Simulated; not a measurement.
Computed results, one entry a study.

```cif
data_snps3
_symmetry_space_group_name_H-M 'Pc'
_symmetry_Int_Tables_number 7
_cell_length_a 6.5130
_cell_length_b 7.4880
_cell_length_c 11.3099
_cell_angle_alpha 90.000
_cell_angle_beta 124.002
_cell_angle_gamma 90.000
_cell_volume 457.27
loop_
_atom_site_label
_atom_site_type_symbol
_atom_site_symmetry_multiplicity
_atom_site_Wyckoff_symbol
_atom_site_fract_x
_atom_site_fract_y
_atom_site_fract_z
_atom_site_occupancy
Sn1 Sn 2 a 0.80460 0.38560 0.52700 1
Sn2 Sn 2 a 0.24090 0.12450 0.02790 1
P1 P 2 a 0.87280 0.86080 0.68360 1
P2 P 2 a 0.12660 0.64470 0.81740 1
S1 S 2 a 0.10210 0.05170 0.69420 1
S2 S 2 a 0.90250 0.44800 0.80500 1
S3 S 2 a 0.70380 0.94620 0.77880 1
S4 S 2 a 0.36520 0.74370 0.01490 1
S5 S 2 a 0.64070 0.75110 0.48980 1
S6 S 2 a 0.28590 0.56330 0.71470 1
_calc_subject 'SnPS3 (Pc): spin-orbit coupling beyond the local functionals'
_calc_method 'DFT, HSE06 with spin-orbit coupling, plane waves, PAW (and 1 further level or step)'
_calc_program 'unnamed code'
_calc_settings_of_one_run 'cutoff 420 eV, 2×2×2 k-mesh, default PAW, PAW set soft 2'
_calc_cost '2 runs, 6.6 min in all on 1 × NVIDIA H100 80GB HBM3 (shared by 6 runs) with 3 threads of AMD EPYC 7R13 (Zen 3), shared host (the runs of this entry)'
_calc_notes 'The program’s warnings: device shed. The cell and positions come from the Crystallography Open Database and are kept as given unless a step says otherwise. The lattice is static and excitons are left out.'
_calc_hse06 '2.40 eV'
_calc_hse06_soc '2.36 eV'
```

[Paths, hosts, dates, memory and timing lines, banners, echoed tables and standing remarks are left out of the program output.]

[Logs are printed without paths, hosts, clocks, repeated set-up lines and the standing remarks that a program may print on its own settings, such as how far it seeks lower states.]

[Runs of the session that timed out or met a known fault of the program may be left out.]

[Cells called generated may have been cut or substituted from an entry of the Crystallography Open Database or the Materials Project.]

[Hosts, paths, dates, database ids (printed as entryN), source tags and the programs' standing remarks are cut or masked in the printed files.]
